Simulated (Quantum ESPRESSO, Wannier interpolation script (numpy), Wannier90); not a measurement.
# AlRh: Hall response under strain, part 2 of 2

Aim: follow the Hall conductivities of AlRh as the cell is strained.

Quantum ESPRESSO and Wannier90; PBE, plane waves, spinors with spin–orbit coupling; Wannier interpolation.

So far. Step 6 (Sums over the zone): On the meshes from coarse to fine the spin Hall component z:xy at 300 K reads 24, 23 and 23 (hbar/e) S/cm. The value is small, and the last step changes it by about 0.5. Step 7 (SCF on spinors, Quantum ESPRESSO): The run, held to time reversal, converged; its Fermi energy lies at 17.22 eV on this program's zero.

**9. Berry-phase sums**

Level of this step: Wannier interpolation of PBE plane-wave DFT on spinors with spin-orbit coupling, PseudoDojo norm-conserving fully relativistic potentials; rigid bands, intrinsic parts (Wannier interpolation script (numpy)).

The same sums are made on Wannier90's model.

Contents of berry.in:

```
seed = w
model = wannier90
reduce_mesh = true
fermi_energy = 17.21547
temperature = 300
threads = 4
electrons = 12
meshes = 20 20 20  45 45 45  70 70 70
outer_window = 6.2 52.33
frozen_window = 6.2 20.22
l_leaves_out = 4  # p shells of the metals
broadening = 0.05
```

Started as:

```bash
python berry.py berry.in
```

Log:

```text
Wannier interpolation of Berry-phase quantities

 bands 54, functions 26, k-points 125 (5 5 5), neighbours 6
 states in the outer window: 48 to 52; frozen: 12 to 14
 subspace: Omega_I = 22.3289 A^2 [...]; least singular value of the projections 1.90e-01; [...]; share on the trial orbitals 0.9780
 total spread 37.9781 A^2
   n      centre (A)                     spread (A^2)
   1    0.0000    0.0000    0.0000     1.5354
   2    0.0000    0.0000    0.0000     1.5354
   3    0.0000    0.0000    0.0000     1.5174
   4    0.0000    0.0000    0.0000     1.5174
   5    0.0000    0.0000    0.0000     1.5775
   6    0.0000    0.0000    0.0000     1.5775
[...]
sums are averaged over 32 operations of the point group (16 with time reversal)
 Fermi level of the model for 12 electrons at 300 K: 17.2259 eV (+10 meV from the typed one)
 model ready after 3 s

 anomalous Hall conductivity at the Fermi level (S/cm)
   mesh            T = 0: yz          zx          xy    |  T: yz          zx          xy       seconds   points summed
   20   20   20          0.0         0.0         0.0  |         0.0         0.0         0.0       2.3      8000
   45   45   45          0.0         0.0         0.0  |         0.0         0.0         0.0       2.8      9375
   70   70   70          0.0         0.0         0.0  |         0.0         0.0         0.0      10.3     36000
 mesh 20 20 20: spin Hall z:xy x:yz y:zx      21.1      42.1      57.2; orbital    1424.0     951.1     851.3; Nernst   0.000   0.000   0.000
 mesh 45 45 45: spin Hall z:xy x:yz y:zx      28.4      46.3      57.9; orbital    1430.8     970.1     845.6; Nernst   0.000   0.000   0.000
 mesh 70 70 70: spin Hall z:xy x:yz y:zx      27.3      45.7      58.3; orbital    1435.0     977.3     850.9; Nernst   0.000   0.000   0.000
 largest part removed by the averaging on the shifted mesh 20 20 20 (noise of model and mesh): ahc 0, shc 56, ohc 104

 at the Fermi level, T = 300 K: states below 12.000, density of states 0.782 /eV a cell
[...]
plasma energies xx yy zz (eV):    5.214    5.214    4.800
[...]
spin Hall conductivity ((hbar/e) S/cm); rows current, columns field
   x         0.0        0.0        0.0
             0.0        0.0       45.7
             0.0      -58.3        0.0
   y         0.0        0.0      -45.7
             0.0        0.0        0.0
            58.3        0.0        0.0
   z         0.0       27.3        0.0
           -27.3        0.0        0.0
             0.0        0.0        0.0
 orbital (atom-centred) Hall conductivity ((hbar/e) S/cm); rows current, columns field
   x         0.0        0.0        0.0
             0.0        0.0      977.3
             0.0     -850.9        0.0
   y         0.0        0.0     -977.3
             0.0        0.0        0.0
           850.9        0.0        0.0
   z         0.0     1435.0        0.0
         -1435.0        0.0        0.0
             0.0        0.0        0.0
[...]
done after 18 s
```

Elapsed: 18 s, on 4 threads of Intel Xeon 6975P-C (Granite Rapids), shared host; peak memory 0.38 GiB; 69 s of CPU time.

The model follows the run's bands within 1.5 eV of the Fermi energy to 30 meV r.m.s. and 89 meV at worst, inside the 50 and 400 meV that were set as limits.

On the meshes from coarse to fine the spin Hall component z:xy at 300 K reads 21, 28 and 27 (hbar/e) S/cm. The value is small, and the last step changes it by about 1.

**10. The other members**

The remaining members follow the same steps, on meshes that follow the cell. Their meshes and the values on the three meshes of the zone sum are listed; a run whose values don't stand shows the reason.

| run | SCF mesh | Wannier mesh | finest sum | spin Hall value on the three meshes |
| --- | --- | --- | --- | --- |
| axial strain -0.030 | 7×7×7 | 5×5×5 | 70×70×70 | 20, 23, 25 |
| axial strain -0.020 | 7×7×7 | 5×5×5 | 70×70×70 | 24, 23, 26 |
| axial strain -0.010 | 7×7×7 | 5×5×5 | 70×70×70 | 40, 30, 33 |
| axial strain +0.010 | 7×7×7 | 5×5×5 | 70×70×70 | 52, 27, 28 |
| axial strain +0.020 | 7×7×7 | 5×5×5 | 70×70×70 | 28, 33, 42 |
| axial strain +0.030 | 7×7×7 | 5×5×5 | 70×70×70 | 17, 63, 56 |
| axial strain +0.040 | 7×7×7 | 5×5×5 | 70×70×70 | 31, 79, 81 |

**11. Side by side**

| run | spin Hall conductivity ((hbar/e) S/cm) | miss along the path near the Fermi energy, r.m.s. (eV) |
| --- | --- | --- |
| unstrained | 23 | 0.0289 |
| axial strain -0.040 | 27 | 0.0303 |
| axial strain -0.030 | 25 | 0.0313 |
| axial strain -0.020 | 26 | 0.0351 |
| axial strain -0.010 | 33 | 0.0332 |
| axial strain +0.010 | 28 | 0.0324 |
| axial strain +0.020 | 42 | 0.0317 |
| axial strain +0.030 | 56 | 0.0306 |
| axial strain +0.040 | 81 | 0.0288 |

The runs together, line z:xy. Table of spin Hall conductivity, z:xy by shift of the Fermi energy, zero at the neutral filling; values in (hbar/e) S/cm:

| shift of the Fermi energy (eV) | unstrained | axial strain -0.040 | axial strain -0.030 | axial strain -0.020 | axial strain -0.010 | axial strain +0.010 |
| --- | --- | --- | --- | --- | --- | --- |
| -1.4 | 34.4 | 85.6 | 70.6 | 57.0 | 48.7 | 26.2 |
| -1.2 | 27.4 | 76.5 | 65.7 | 52.1 | 42.3 | 18.6 |
| -1.0 | 30.7 | 84.1 | 74.1 | 59.7 | 47.7 | 19.4 |
| -0.8 | 51.2 | 109 | 105 | 82.6 | 70.4 | 30.1 |
| -0.6 | 122 | 140 | 138 | 138 | 154 | 99.2 |
| -0.4 | 105 | 169 | 132 | 107 | 104 | 122 |
| -0.2 | 54.7 | 60.9 | 53.9 | 53.1 | 58.7 | 63.7 |
| 0.0 | 23.3 | 27.3 | 25.0 | 25.5 | 32.8 | 27.6 |
| 0.2 | 2.2 | 11.8 | 8.7 | 8.8 | 17.6 | 2.1 |
| 0.4 | -11.5 | -15.3 | -14 | -7.8 | 8 | -14.5 |
| 0.6 | -21.4 | -114 | -130 | -80.2 | -16.5 | -28.9 |
| 0.8 | -13.9 | 93.2 | 81.3 | 75.2 | 93 | -76.7 |
| 1.0 | 30.5 | 101 | 100 | 104 | 110 | -103 |
| 1.2 | 61.7 | 98.9 | 96.7 | 96.3 | 112 | 45.3 |
| 1.4 | 70.9 | 85.6 | 87 | 95.0 | 109 | 69.7 |

The three components z:xy, x:yz and y:zx, in (ħ/e) S/cm:

| run | z:xy | x:yz | y:zx |
| --- | --- | --- | --- |
| unstrained | 23 | 23 | 23 |
| axial strain -0.040 | 27 | 46 | 58 |
| axial strain -0.030 | 25 | 38 | 47 |
| axial strain -0.020 | 26 | 32 | 38 |
| axial strain -0.010 | 33 | 29 | 31 |
| axial strain +0.010 | 28 | 22 | 20 |
| axial strain +0.020 | 42 | 27 | 24 |
| axial strain +0.030 | 56 | 41 | 36 |
| axial strain +0.040 | 81 | 58 | 49 |

**12. Outcome**

```yaml
spin_hall_conductivity_z_xy_unstrained: 23 (hbar/e) S/cm
spin_hall_conductivity_z_xy_axial_strain_minus_0p040: 27 (hbar/e) S/cm, in doubt
spin_hall_conductivity_z_xy_axial_strain_minus_0p030: 25 (hbar/e) S/cm, in doubt
spin_hall_conductivity_z_xy_axial_strain_minus_0p020: 26 (hbar/e) S/cm
spin_hall_conductivity_z_xy_axial_strain_minus_0p010: 33 (hbar/e) S/cm, in doubt
spin_hall_conductivity_z_xy_axial_strain_plus_0p010: 28 (hbar/e) S/cm, in doubt
spin_hall_conductivity_z_xy_axial_strain_plus_0p020: 42 (hbar/e) S/cm, in doubt
spin_hall_conductivity_z_xy_axial_strain_plus_0p030: 56 (hbar/e) S/cm, in doubt
spin_hall_conductivity_z_xy_axial_strain_plus_0p040: 81 (hbar/e) S/cm
```

The component that moves most, z:xy, spans 23 to 81 (ħ/e) S/cm over the 9 runs whose values stand. Atoms moved with the cell and were not relaxed. In doubt for axial strain -0.040: the spin Hall value (on the coarsest mesh the averaging over the point group removed a part that isn't small against it). In doubt for axial strain -0.030: the spin Hall value (on the coarsest mesh the averaging over the point group removed a part that isn't small against it). In doubt for axial strain -0.010: the spin Hall value (on the coarsest mesh the averaging over the point group removed a part that isn't small against it). In doubt for axial strain +0.010: the spin Hall value (on the coarsest mesh the averaging over the point group removed a part that isn't small against it). In doubt for axial strain +0.020: the spin Hall value (not converged in the mesh). In doubt for axial strain +0.030: the spin Hall value (not converged in the mesh). Axial strain changes the main axis by the stated share at fixed volume. Only the intrinsic part is computed; wherever there are carriers, scattering adds side-jump and skew parts of either sign. The cell comes from a database of computed structures and need not be a phase that has been made.

[Logs and program files are shortened in this print: banners, set-up blocks, solver, clock and traceback lines can be left out without a mark of their own.]

[Logs are printed without paths, hosts, clocks, repeated set-up lines and the standing remarks that a program may print on its own settings, such as how far it seeks lower states.]

[Hosts, paths, dates, database ids (printed as entryN), source tags and the programs' standing remarks are cut or masked in the printed files.]

[Where a cell is said to come from a database of computed structures, the database is the Materials Project.]

[Lattice constants of own cells that a recipe calls measured were typed without a cited source.]

[This study's Quantum ESPRESSO runs used version 7.5.]
